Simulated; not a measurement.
## The energy per atom of Y2S3 (P2_1/m)

Aim: the relaxed structure and energy per atom of Y2S3 (P2_1/m), a reference for formation energies.

Main program and level: unnamed code; plane-wave PAW DFT, PBEsol; relaxation of a reference phase for chemical potentials; PAW set soft_1.

## Step 1: Set-up

The structure is monoclinic, space group P2_1/m (No. 11). Conventional cell: a = 10.205 Å, b = 4.034 Å, c = 17.631 Å, α = 90.00°, β = 98.66°, γ = 90.00°. Nearest to Y lie 7 S at 2.73 to 2.96 Å. Nearest to Y lie 7 S at 2.69 to 2.94 Å. Nearest to Y lie 6 S at 2.63 to 2.83 Å. Nearest to Y lie 6 S at 2.69 to 2.86 Å. Nearest to Y lie 6 S at 2.69 to 2.84 Å. Y has 7 S at 2.73 to 2.96 Å nearest. Farther neighbours and most contacts between anions are not listed.

Structure file:

```xyz
30
Lattice="10.2052 0.0000 0.0000 0.0000 4.0336 0.0000 -2.6559 0.0000 17.4297" Properties=species:S:1:pos:R:3 pbc="T T T"
Y     1.8726    3.0252    0.3572
Y     5.6767    1.0084   17.0725
Y     0.1259    3.0252    7.4982
Y     7.4233    1.0084    9.9315
Y     6.3924    3.0252   13.6180
Y     1.1569    1.0084    3.8117
Y    -0.0019    3.0252   12.5590
Y     7.5511    1.0084    4.8708
Y     3.9068    3.0252    6.9511
Y     3.6425    1.0084   10.4786
Y     5.2972    3.0252    1.9987
Y     2.2521    1.0084   15.4310
S    -1.0010    3.0252   10.0265
S     8.5502    1.0084    7.4032
S     0.4294    3.0252   15.2163
S     7.1199    1.0084    2.2134
S     3.7144    3.0252   16.8544
S     3.8348    1.0084    0.5754
S     5.7658    3.0252    4.9192
S     1.7835    1.0084   12.5106
S    -0.6386    3.0252    4.6720
S     8.1878    1.0084   12.7577
S     5.5756    3.0252   10.9975
S     1.9736    1.0084    6.4322
S     7.2480    3.0252   16.1100
S     0.3012    1.0084    1.3198
S     2.7705    3.0252    3.1743
S     4.7787    1.0084   14.2554
S     2.3434    3.0252    9.2630
S     5.2058    1.0084    8.1667
```

## Step 2: Reference phase

Cell and atoms are relaxed together, until forces and stress fall under their thresholds.

Input file pbesol/input.yaml:

```yaml
crystal:
  lattice:
    - [10.2051799, 0.0, 0.0]
    - [0.0, 4.0335515, 0.0]
    - [-2.6559302, 0.0, 17.4297404]
  atoms:
    - { symbol: "Y", position: [0.18882634, 0.75, 0.02049649] }
    - { symbol: "Y", position: [0.81117366, 0.25, 0.97950351] }
    - { symbol: "Y", position: [0.12430139, 0.75, 0.43019717] }
    - { symbol: "Y", position: [0.87569861, 0.25, 0.56980283] }
    - { symbol: "Y", position: [0.82972478, 0.75, 0.78131047] }
    - { symbol: "Y", position: [0.17027522, 0.25, 0.21868953] }
    - { symbol: "Y", position: [0.18734354, 0.75, 0.72054924] }
    - { symbol: "Y", position: [0.81265646, 0.25, 0.27945076] }
    - { symbol: "Y", position: [0.48661205, 0.75, 0.39880834] }
    - { symbol: "Y", position: [0.51338795, 0.25, 0.60119166] }
    - { symbol: "Y", position: [0.54890949, 0.75, 0.11467272] }
    - { symbol: "Y", position: [0.45109051, 0.25, 0.88532728] }
    - { symbol: S, position: [0.05162712, 0.75, 0.57525459] }
    - { symbol: S, position: [0.94837288, 0.25, 0.42474541] }
    - { symbol: S, position: [0.26927806, 0.75, 0.87300842] }
    - { symbol: S, position: [0.73072194, 0.25, 0.12699158] }
    - { symbol: S, position: [0.61563511, 0.75, 0.96699001] }
    - { symbol: S, position: [0.38436489, 0.25, 0.03300999] }
    - { symbol: S, position: [0.63843466, 0.75, 0.28222952] }
    - { symbol: S, position: [0.36156534, 0.25, 0.71777048] }
    - { symbol: S, position: [0.00718769, 0.75, 0.26804989] }
    - { symbol: S, position: [0.99281231, 0.25, 0.73195011] }
    - { symbol: S, position: [0.71056416, 0.75, 0.63096428] }
    - { symbol: S, position: [0.28943584, 0.25, 0.36903572] }
    - { symbol: S, position: [0.95077477, 0.75, 0.92427986] }
    - { symbol: S, position: [0.04922523, 0.25, 0.07572014] }
    - { symbol: S, position: [0.31888013, 0.75, 0.18211985] }
    - { symbol: S, position: [0.68111987, 0.25, 0.81788015] }
    - { symbol: S, position: [0.36794323, 0.75, 0.53144994] }
    - { symbol: S, position: [0.63205677, 0.25, 0.46855006] }
basis:
  ecutwfc: 420
  xc_grid: 2
hamiltonian:
  xc: pbesol
  pseudopotentials: { kind: paw, paw: { folder: soft_1 }, xc_functional: pbe }
kpoints:
  mp_grid: { grid: [3, 7, 2] }
scf:
  occupations: { method: fermi_dirac, width: 0.01 }
  max_iter: 150
output:
  forces: true
  stress: true
relax:
  f_tol: 0.01
  max_steps: 60
  cell: {}
checkpoint:
  write: "../pbesol.run"
  compress: false
  write_wavefunctions: false
  write_every: 100000
```

Launch:

```sh
$ dft run input.yaml --threads 4 --pin off --max-ram 6594MiB --backend cpu --events-out ev --progress --plain --runs-dir out
```

Numbers of over 12 decimals in the logs are rounded to 6 here.

The log of the run:

```text
[... repeated set-up lines and file paths are left out, and long positions are rounded to six places ...]
Engine: dft, aarch64-unknown-linux-gnu
Pseudopotentials: kind: paw
Pseudopotential: Y, paw, valence charge 11, recommended cutoff 420 eV (normal), soft_1/Y.paw
Pseudopotential: S, paw, valence charge 6, recommended cutoff 420 eV (normal), soft_1/S.paw
Functional definition: PBEsol
  exchange = pbesol_x
  correlation = pbesol_c
Crystal: 30 atoms, lattice volume = 717.462 Å³
Basis set: ecut = 420 eV, 14065 PW (Γ), exchange–correlation on 144×54×240 points (8 copies of the dense FFT grid, shifted against one another)
Bands: 150, of which v1, the nominal top of the filled ones, is band 120 counted from 1 (119 counted from 0)
Symmetry: 4 space group operations
Space group: P21/m (ITA 11), of the structure as read, at distance tolerance 9.0e-5 Å
k-points: 16 of 42
Non-local potential: Y, projectors of the file, l = 0: 3, l = 1: 2, l = 2: 2, l = 3: 1
Non-local potential: S, projectors of the file, l = 0: 2, l = 1: 2, l = 2: 1
PAW form: soft (Blöchl's): semilocal exchange-correlation on the pseudo side does not see the compensation charge
PAW frozen core: Y, regenerated for the run's functional, and the local potential with it (the file was generated under x = pbe(κ = 0.804, μ = 0.219515), c = pbe(β = 0.066725))
PAW frozen core: S, regenerated for the run's functional, and the local potential with it (the file was generated under x = pbe(κ = 0.804, μ = 0.219515), c = pbe(β = 0.066725))
PAW one-centre angular grid: Y, 590 points (default); XC on 64 Gauss nodes
PAW one-centre angular grid: S, 110 points (default); XC on 64 Gauss nodes
Initial density: superposition of atomic densities (chi_scale 0.1, normalization cell, long waves kept (reshape's long-wave potential 0.07 eV rms))
Initial wavefunctions: pseudopotential atomic-orbital guess
Functional: x = pbesol(κ = 0.804, μ = 0.123457), c = pbesol(β = 0.046)
SCF iter   1: F=—  HF=-61535.433335 eV  |F-HF|=—  |Δ(HF+E_count)|=         —  Δρ=2.84e-2  dr2=8.22e0  ethr=3.10e-3  ⟨swp⟩=7.4  Hψ=9987  notcnv=0  defer=98
preconditioner: auto → Resta (q_TF=auto, 2.273 Å⁻¹)  ε∞=5.7  [insulator: Δε(μ)=1.409 eV  Ē_g=7.673 eV  σ=0.010 eV  W_gap=1.00  n_scr=148 (ndim 8)  ℏωp=16.6 eV  f_vac=0.000  D(μ)=0.00/eV (n_scr^D=0)  ε∞_Penn≈5.7]
SCF iter   2: F=—  HF=-61533.843296 eV  |F-HF|=—  |Δ(HF+E_count)|=    1.59e0  Δρ=1.60e-2  dr2=2.80e0  ethr=3.10e-3  ⟨swp⟩=2.0  Hψ=2865  notcnv=0  defer=383
SCF iter   3: F=—  HF=-61533.363672 eV  |F-HF|=—  |Δ(HF+E_count)|=   4.80e-1  Δρ=3.47e-3  dr2=1.18e-1  ethr=1.17e-3  ⟨swp⟩=3.0  Hψ=3046  notcnv=0  defer=383
SCF iter   4: F=—  HF=-61533.381290 eV  |F-HF|=—  |Δ(HF+E_count)|=   1.76e-2  Δρ=1.12e-3  dr2=2.41e-2  ethr=4.91e-5  ⟨swp⟩=2.3  Hψ=3262  notcnv=0  defer=383
SCF iter   5: F=—  HF=-61533.384749 eV  |F-HF|=—  |Δ(HF+E_count)|=   3.46e-3  Δρ=4.40e-4  dr2=2.83e-3  ethr=1.01e-5  ⟨swp⟩=2.1  Hψ=3021  notcnv=0  defer=383
SCF iter   6: F=—  HF=-61533.386461 eV  |F-HF|=—  |Δ(HF+E_count)|=   1.71e-3  Δρ=2.18e-4  dr2=5.44e-4  ethr=1.18e-6  ⟨swp⟩=2.3  Hψ=3547  notcnv=0  defer=383
SCF iter   7: F=—  HF=-61533.386512 eV  |F-HF|=—  |Δ(HF+E_count)|=   5.13e-5  Δρ=5.27e-5  dr2=3.14e-5  ethr=2.27e-7  ⟨swp⟩=2.0  Hψ=3099  notcnv=0  defer=383
SCF iter   8: F=—  HF=-61533.387184 eV  |F-HF|=—  |Δ(HF+E_count)|=   6.72e-4  Δρ=2.30e-5  dr2=5.98e-6  ethr=1.31e-8  ⟨swp⟩=3.5  Hψ=4587  notcnv=0  defer=383
SCF iter   9: F=—  HF=-61533.387183 eV  |F-HF|=—  |Δ(HF+E_count)|=   2.50e-7  Δρ=5.57e-6  dr2=3.72e-7  ethr=2.49e-9  ⟨swp⟩=2.4  Hψ=3058  notcnv=0  defer=383
SCF iter  10: F=-61533.387184 eV  HF=-61533.387184 eV  |F-HF|=5.73e-9  |Δ(HF+E_count)|=   8.76e-8  Δρ=1.63e-6  dr2=2.70e-8  ethr=4.17e-11  ⟨swp⟩=5.0  Hψ=8320  notcnv=0
SCF 1 converged in 10 iterations: F = -61533.387184 eV  dr2 = 2.70e-8
  greatest PAW one-centre occupation: 0.992 electrons in one spin orbital (limit 2), on the Y atom at site 5 (counted from 0), in its partial waves of l = 0
relax step   1: F+E_penalty+E_count = -61533.38718358 eV  Δ(F+E_penalty+E_count) = +0.000e0 eV  max|allowed force component| = 8.042e-2 eV/Å  Δτ_max = 0.0000 Å  P = -2.630 GPa  Ω = 717.462 Å³  (10 SCF iters, dr2 threshold 1.00e-7 eV, accepted)
[... the SCF cycles and remarks between the steps are left out from here to the last step ...]
relax step   2: F+E_penalty+E_count = -61533.02448672 eV  Δ(F+E_penalty+E_count) = +3.627e-1 eV  max|allowed force component| = 3.816e-1 eV/Å  Δτ_max = 0.0807 Å  P = +4.841 GPa  Ω = 653.543 Å³  energy of the carried Pulay correction = +4.179e-3 eV  (7 SCF iters, dr2 threshold 3.00e-6 eV, rejected (line search))
relax step   3: F+E_penalty+E_count = -61533.60582225 eV  Δ(F+E_penalty+E_count) = -2.186e-1 eV  max|allowed force component| = 3.318e-2 eV/Å  Δτ_max = 0.0258 Å  P = -0.213 GPa  Ω = 693.520 Å³  energy of the carried Pulay correction = +1.521e-3 eV  (10 SCF iters, accepted)
relax step   4: F+E_penalty+E_count = -61533.60926233 eV  Δ(F+E_penalty+E_count) = -3.440e-3 eV  max|allowed force component| = 1.173e-2 eV/Å  Δτ_max = 0.0186 Å  P = -0.011 GPa  Ω = 691.020 Å³  energy of the carried Pulay correction = +1.683e-3 eV  (6 SCF iters, dr2 threshold 1.81e-7 eV, accepted)
relax step   5: F+E_penalty+E_count = -61533.60936991 eV  Δ(F+E_penalty+E_count) = -1.076e-4 eV  max|allowed force component| = 1.003e-2 eV/Å  Δτ_max = 0.0046 Å  P = -0.000 GPa  Ω = 691.008 Å³  energy of the carried Pulay correction = +1.683e-3 eV  (6 SCF iters, dr2 threshold 8.59e-9 eV, accepted)
relax step   6: F+E_penalty+E_count = -61533.60942818 eV  Δ(F+E_penalty+E_count) = -5.827e-5 eV  max|allowed force component| = 3.375e-3 eV/Å  Δτ_max = 0.0028 Å  P = +0.000 GPa  Ω = 690.999 Å³  energy of the carried Pulay correction = +1.684e-3 eV  (6 SCF iters, dr2 threshold 6.29e-9 eV, accepted)
Initial wavefunctions: pseudopotential atomic-orbital guess (no wavefunctions were taken with the density)
iter 1 solved again at ethr=1.87e-7 eV; its pass at ethr=3.10e-3 eV (dr2=4.49e-4 eV) is discarded
SCF iter   1: F=—  HF=-61533.607186 eV  |F-HF|=—  |Δ(HF+E_count)|=         —  Δρ=2.34e-5  dr2=4.02e-7  ethr=1.87e-7  ⟨swp⟩=5.3  Hψ=18804  notcnv=0
SCF iter   2: F=—  HF=-61533.607766 eV  |F-HF|=—  |Δ(HF+E_count)|=   5.80e-4  Δρ=1.23e-5  dr2=1.14e-7  ethr=1.67e-10  ⟨swp⟩=3.2  Hψ=5286  notcnv=0
SCF iter   3: F=—  HF=-61533.607766 eV  |F-HF|=—  |Δ(HF+E_count)|=   5.06e-7  Δρ=1.09e-6  dr2=9.58e-9  ethr=4.74e-11  ⟨swp⟩=2.0  Hψ=3552  notcnv=0
SCF iter   4: F=—  HF=-61533.607766 eV  |F-HF|=—  |Δ(HF+E_count)|=   1.14e-9  Δρ=3.27e-7  dr2=8.03e-10  ethr=3.99e-12  ⟨swp⟩=2.0  Hψ=3536  notcnv=0
SCF iter   5: F=-61533.607766 eV  HF=-61533.607766 eV  |F-HF|=1.46e-11  |Δ(HF+E_count)|=  1.09e-10  Δρ=5.95e-8  dr2=1.60e-11  ethr=1.00e-12  ⟨swp⟩=5.0  Hψ=8230  notcnv=0
SCF 7 converged in 5 iterations: F = -61533.607766 eV  dr2 = 1.60e-11
relax step   7: F+E_penalty+E_count = -61533.60776642 eV  Δ(F+E_penalty+E_count) = +1.662e-3 eV  max|allowed force component| = 3.375e-3 eV/Å  Δτ_max = 0.0000 Å  P = +0.001 GPa  Ω = 690.999 Å³  stress off target by 6.82e-3 GPa  SCF on the basis re-selected at this cell (its energy is not comparable with the rows above)  (5 SCF iters)
basis re-selected at this cell: Δ(F+E_penalty+E_count) = +1.662e-3 eV, ΔP = +0.000 GPa vs the last step (what re-selecting the basis moved, of the pressure what is left beyond the Pulay correction that the steps carried, after the strain that the cell walked [...]
SCF converged after 5 iterations
Free energy (F): -61533.607766 eV
Harris-Foulkes:  -61533.607766 eV  (|F-HF|=1.46e-11)
Internal energy: -61533.607766 eV  (E = F + TS)
E sigma→0 (E₀):  -61533.607766 eV
Fermi energy:    8.358050 eV
--- Per-component energies (eV) ---
  E_band       = -1377.411627
  E_kinetic    = 5717.754685
  E_local      = -9799.816981  (includes V_loc(G=0)·N_el)
  E_nonlocal   = 948.341036
  E_hartree    = 3188.757191
  E_xc         = -3737.182914
  E_vxc        = -3979.331643  (∫ρ·V_xc dr)
  E_paw        = -43822.124518  (= ΣΔE_a)
  E_vpaw       = -641.873339  (= ΣTr[D̂ρ^β])
  E_aug_tail   = 0.000278  (compensation charges beyond the density's cutoff)
  E_ewald      = -14032.236911
  E_core_change = 2.900369  (= ΣΔE_core)
  E_smearing   = -0.000000  (= −TS)
  E_closure    = -0.000000  (closes the sum)
  Σ components = -61533.607766   (vs F -61533.607766, Δ=0.00e0)
--- Forces (eV/Å), atoms counted from 1 ---
  atom   1  Y      0.00020709     0.00000000     0.00165861
  atom   2  Y     -0.00020709    -0.00000000    -0.00165861
  atom   3  Y      0.00015185    -0.00000000    -0.00053366
  atom   4  Y     -0.00015185     0.00000000     0.00053366
  atom   5  Y      0.00004848     0.00000000     0.00094700
  atom   6  Y     -0.00004848    -0.00000000    -0.00094700
  atom   7  Y     -0.00172454    -0.00000000    -0.00021478
  atom   8  Y      0.00172454     0.00000000     0.00021478
  atom   9  Y     -0.00028232    -0.00000000     0.00040419
  atom  10  Y      0.00028232     0.00000000    -0.00040419
  atom  11  Y     -0.00145784    -0.00000000    -0.00337503
  atom  12  Y      0.00145784     0.00000000     0.00337503
  atom  13  S      0.00042017     0.00000000     0.00053297
  atom  14  S     -0.00042017    -0.00000000    -0.00053297
  atom  15  S     -0.00050301    -0.00000000    -0.00104858
  atom  16  S      0.00050301     0.00000000     0.00104858
  atom  17  S     -0.00062121    -0.00000000     0.00062553
  atom  18  S      0.00062121     0.00000000    -0.00062553
  atom  19  S     -0.00045861     0.00000000     0.00123870
  atom  20  S      0.00045861    -0.00000000    -0.00123870
  atom  21  S     -0.00073253    -0.00000000     0.00042690
  atom  22  S      0.00073253     0.00000000    -0.00042690
  atom  23  S      0.00058502     0.00000000    -0.00213186
  atom  24  S     -0.00058502    -0.00000000     0.00213186
  atom  25  S      0.00025987    -0.00000000    -0.00017367
  atom  26  S     -0.00025987     0.00000000     0.00017367
  atom  27  S     -0.00054928    -0.00000000    -0.00042876
  atom  28  S      0.00054928     0.00000000     0.00042876
  atom  29  S      0.00095935     0.00000000    -0.00048727
  atom  30  S     -0.00095935    -0.00000000     0.00048727
  max |Σ_I F_I| component: 3.25e-19 eV/Å
--- Stress (GPa, compression-positive) ---
        0.001674       0.000000      -0.004676
        0.000000      -0.002556      -0.000000
       -0.004676      -0.000000       0.002576
  P = ⅓ Tr σ = 0.0006 GPa (0.006 kbar)
--- Relaxed structure (6 steps of the walk, 5 accepted, 1 SCFs on fresh bases) ---
  F+E_penalty+E_count = -61533.60776642 eV   max|allowed force component| = 3.375e-3 eV/Å   (the final SCF, on the basis selected at the relaxed cell)
  cell:  # Å, volume = 690.9986 Å³
    - [10.094780, 0, 0.0028714]
    - [0, 3.981353, 0]
    - [-2.622294, 0, 17.192170]
  atoms:
    - { symbol: Y, position: [0.189494, 0.75, 0.021309] }
    - { symbol: Y, position: [0.810506, 0.25, 0.978691] }
    - { symbol: Y, position: [0.124333, 0.75, 0.430195] }
    - { symbol: Y, position: [0.875667, 0.25, 0.569805] }
    - { symbol: Y, position: [0.830618, 0.75, 0.780788] }
    - { symbol: Y, position: [0.169382, 0.25, 0.219212] }
    - { symbol: Y, position: [0.188196, 0.75, 0.720515] }
    - { symbol: Y, position: [0.811804, 0.25, 0.279485] }
    - { symbol: Y, position: [0.484789, 0.75, 0.398062] }
    - { symbol: Y, position: [0.515211, 0.25, 0.601938] }
    - { symbol: Y, position: [0.549635, 0.75, 0.115081] }
    - { symbol: Y, position: [0.450365, 0.25, 0.884919] }
    - { symbol: S, position: [0.053049, 0.75, 0.575098] }
    - { symbol: S, position: [0.946951, 0.25, 0.424902] }
    - { symbol: S, position: [0.266813, 0.75, 0.873827] }
    - { symbol: S, position: [0.733187, 0.25, 0.126173] }
    - { symbol: S, position: [0.614488, 0.75, 0.966071] }
    - { symbol: S, position: [0.385512, 0.25, 0.033929] }
    - { symbol: S, position: [0.636293, 0.75, 0.280623] }
    - { symbol: S, position: [0.363707, 0.25, 0.719377] }
    - { symbol: S, position: [0.006348, 0.75, 0.268111] }
    - { symbol: S, position: [0.993652, 0.25, 0.731889] }
    - { symbol: S, position: [0.711967, 0.75, 0.629467] }
    - { symbol: S, position: [0.288033, 0.25, 0.370533] }
    - { symbol: S, position: [0.952336, 0.75, 0.924028] }
    - { symbol: S, position: [0.047664, 0.25, 0.075972] }
    - { symbol: S, position: [0.320045, 0.75, 0.183218] }
    - { symbol: S, position: [0.679955, 0.25, 0.816782] }
    - { symbol: S, position: [0.367574, 0.75, 0.532486] }
    - { symbol: S, position: [0.632426, 0.25, 0.467514] }
```

Wall time 3.6 min (4 threads of Arm Neoverse V1, shared host); peak memory 2.9 GiB.

Step by step:

```csv
step,energy less that of the first step (eV),largest force component (eV/Å),pressure (GPa),volume (Å³)
1,0.0000,0.0804,-2.63,717.46
2,0.3627,0.3816,4.84,653.54
3,-0.2186,0.0332,-0.21,693.52
4,-0.2221,0.0117,-0.01,691.02
5,-0.2222,0.0100,0.00,691.01
6,-0.2222,0.0034,0.00,691.00
7*,-0.2206,0.0034,0.00,691.00
```

Relaxation steps marked * repeat the geometry before them on a plane-wave basis chosen anew for their cell, so energy and pressure can jump there. Relaxation step 2 was tried and not accepted.

Forces are held to the 4 operations that the run works with; a distortion that breaks them can't arise in this run.

```csv
cell as run,before,after,change
a (Å),10.205,10.095,-1.1 %
b (Å),4.034,3.981,-1.3 %
c (Å),17.631,17.391,-1.4 %
volume (Å³/atom),23.92,23.03,-3.7 %
```

The atoms that moved most (Å, as changes of fractional coordinates times the final cell):

```csv
atom,dx,dy,dz,length
S19,-0.017,0.000,-0.028,0.033
S20,0.017,0.000,0.028,0.033
S23,0.018,0.000,-0.026,0.031
S24,-0.018,0.000,0.026,0.031
S16,0.027,0.000,-0.014,0.030
S15,-0.027,0.000,0.014,0.030
S28,-0.009,0.000,-0.019,0.021
S27,0.009,0.000,0.019,0.021
```

The relaxed structure:

```
Y S
1.0
    10.09478    0.00000    0.00287
     0.00000    3.98135    0.00000
    -2.62229    0.00000   17.19217
Y S
12 18
Direct
  0.18949 0.75000 0.02131
  0.81051 0.25000 0.97869
  0.12433 0.75000 0.43020
  0.87567 0.25000 0.56980
  0.83062 0.75000 0.78079
  0.16938 0.25000 0.21921
  0.18820 0.75000 0.72051
  0.81180 0.25000 0.27949
  0.48479 0.75000 0.39806
  0.51521 0.25000 0.60194
  0.54963 0.75000 0.11508
  0.45037 0.25000 0.88492
  0.05305 0.75000 0.57510
  0.94695 0.25000 0.42490
  0.26681 0.75000 0.87383
  0.73319 0.25000 0.12617
  0.61449 0.75000 0.96607
  0.38551 0.25000 0.03393
  0.63629 0.75000 0.28062
  0.36371 0.25000 0.71938
  0.00635 0.75000 0.26811
  0.99365 0.25000 0.73189
  0.71197 0.75000 0.62947
  0.28803 0.25000 0.37053
  0.95234 0.75000 0.92403
  0.04766 0.25000 0.07597
  0.32004 0.75000 0.18322
  0.67996 0.25000 0.81678
  0.36757 0.75000 0.53249
  0.63243 0.25000 0.46751
```

Numbers from this step:

| Item | Value |
| --- | --- |
| energy per atom on the program's zero | -2051.1203 eV |

The relaxation ends with a largest force component of 0.0034 eV/Å and a pressure of 0.00 GPa.

## Step 3: Outcome

| Quantity | Value |
| --- | --- |
| formation energy from Y (hcp) and S (Pnnm) | -2.156 eV/atom |
| volume per atom, start and end | 23.92 and 23.03 Å³ |
| cell vectors at the end, lengths | 10.095, 3.981, 17.391 Å |

What this shows: The cell shrank by 3.7 % in volume. From the first step to the last the energy fell by 0.221 eV, across changes of basis, and the largest move was 0.033 Å (S19 and 1 other atom alike). The energy per atom is on the program's own zero and has a meaning only in differences between runs alike.

[Logs are printed without paths, hosts, clocks, repeated set-up lines and the standing remarks that a program may print on its own settings, such as how far it seeks lower states.]

[Elemental Th, Pa, Ac and Ra were run at their measured lattice, without relaxation.]

[Hosts, paths, dates, database ids (printed as entryN), source tags and the programs' standing remarks are cut or masked in the printed files.]
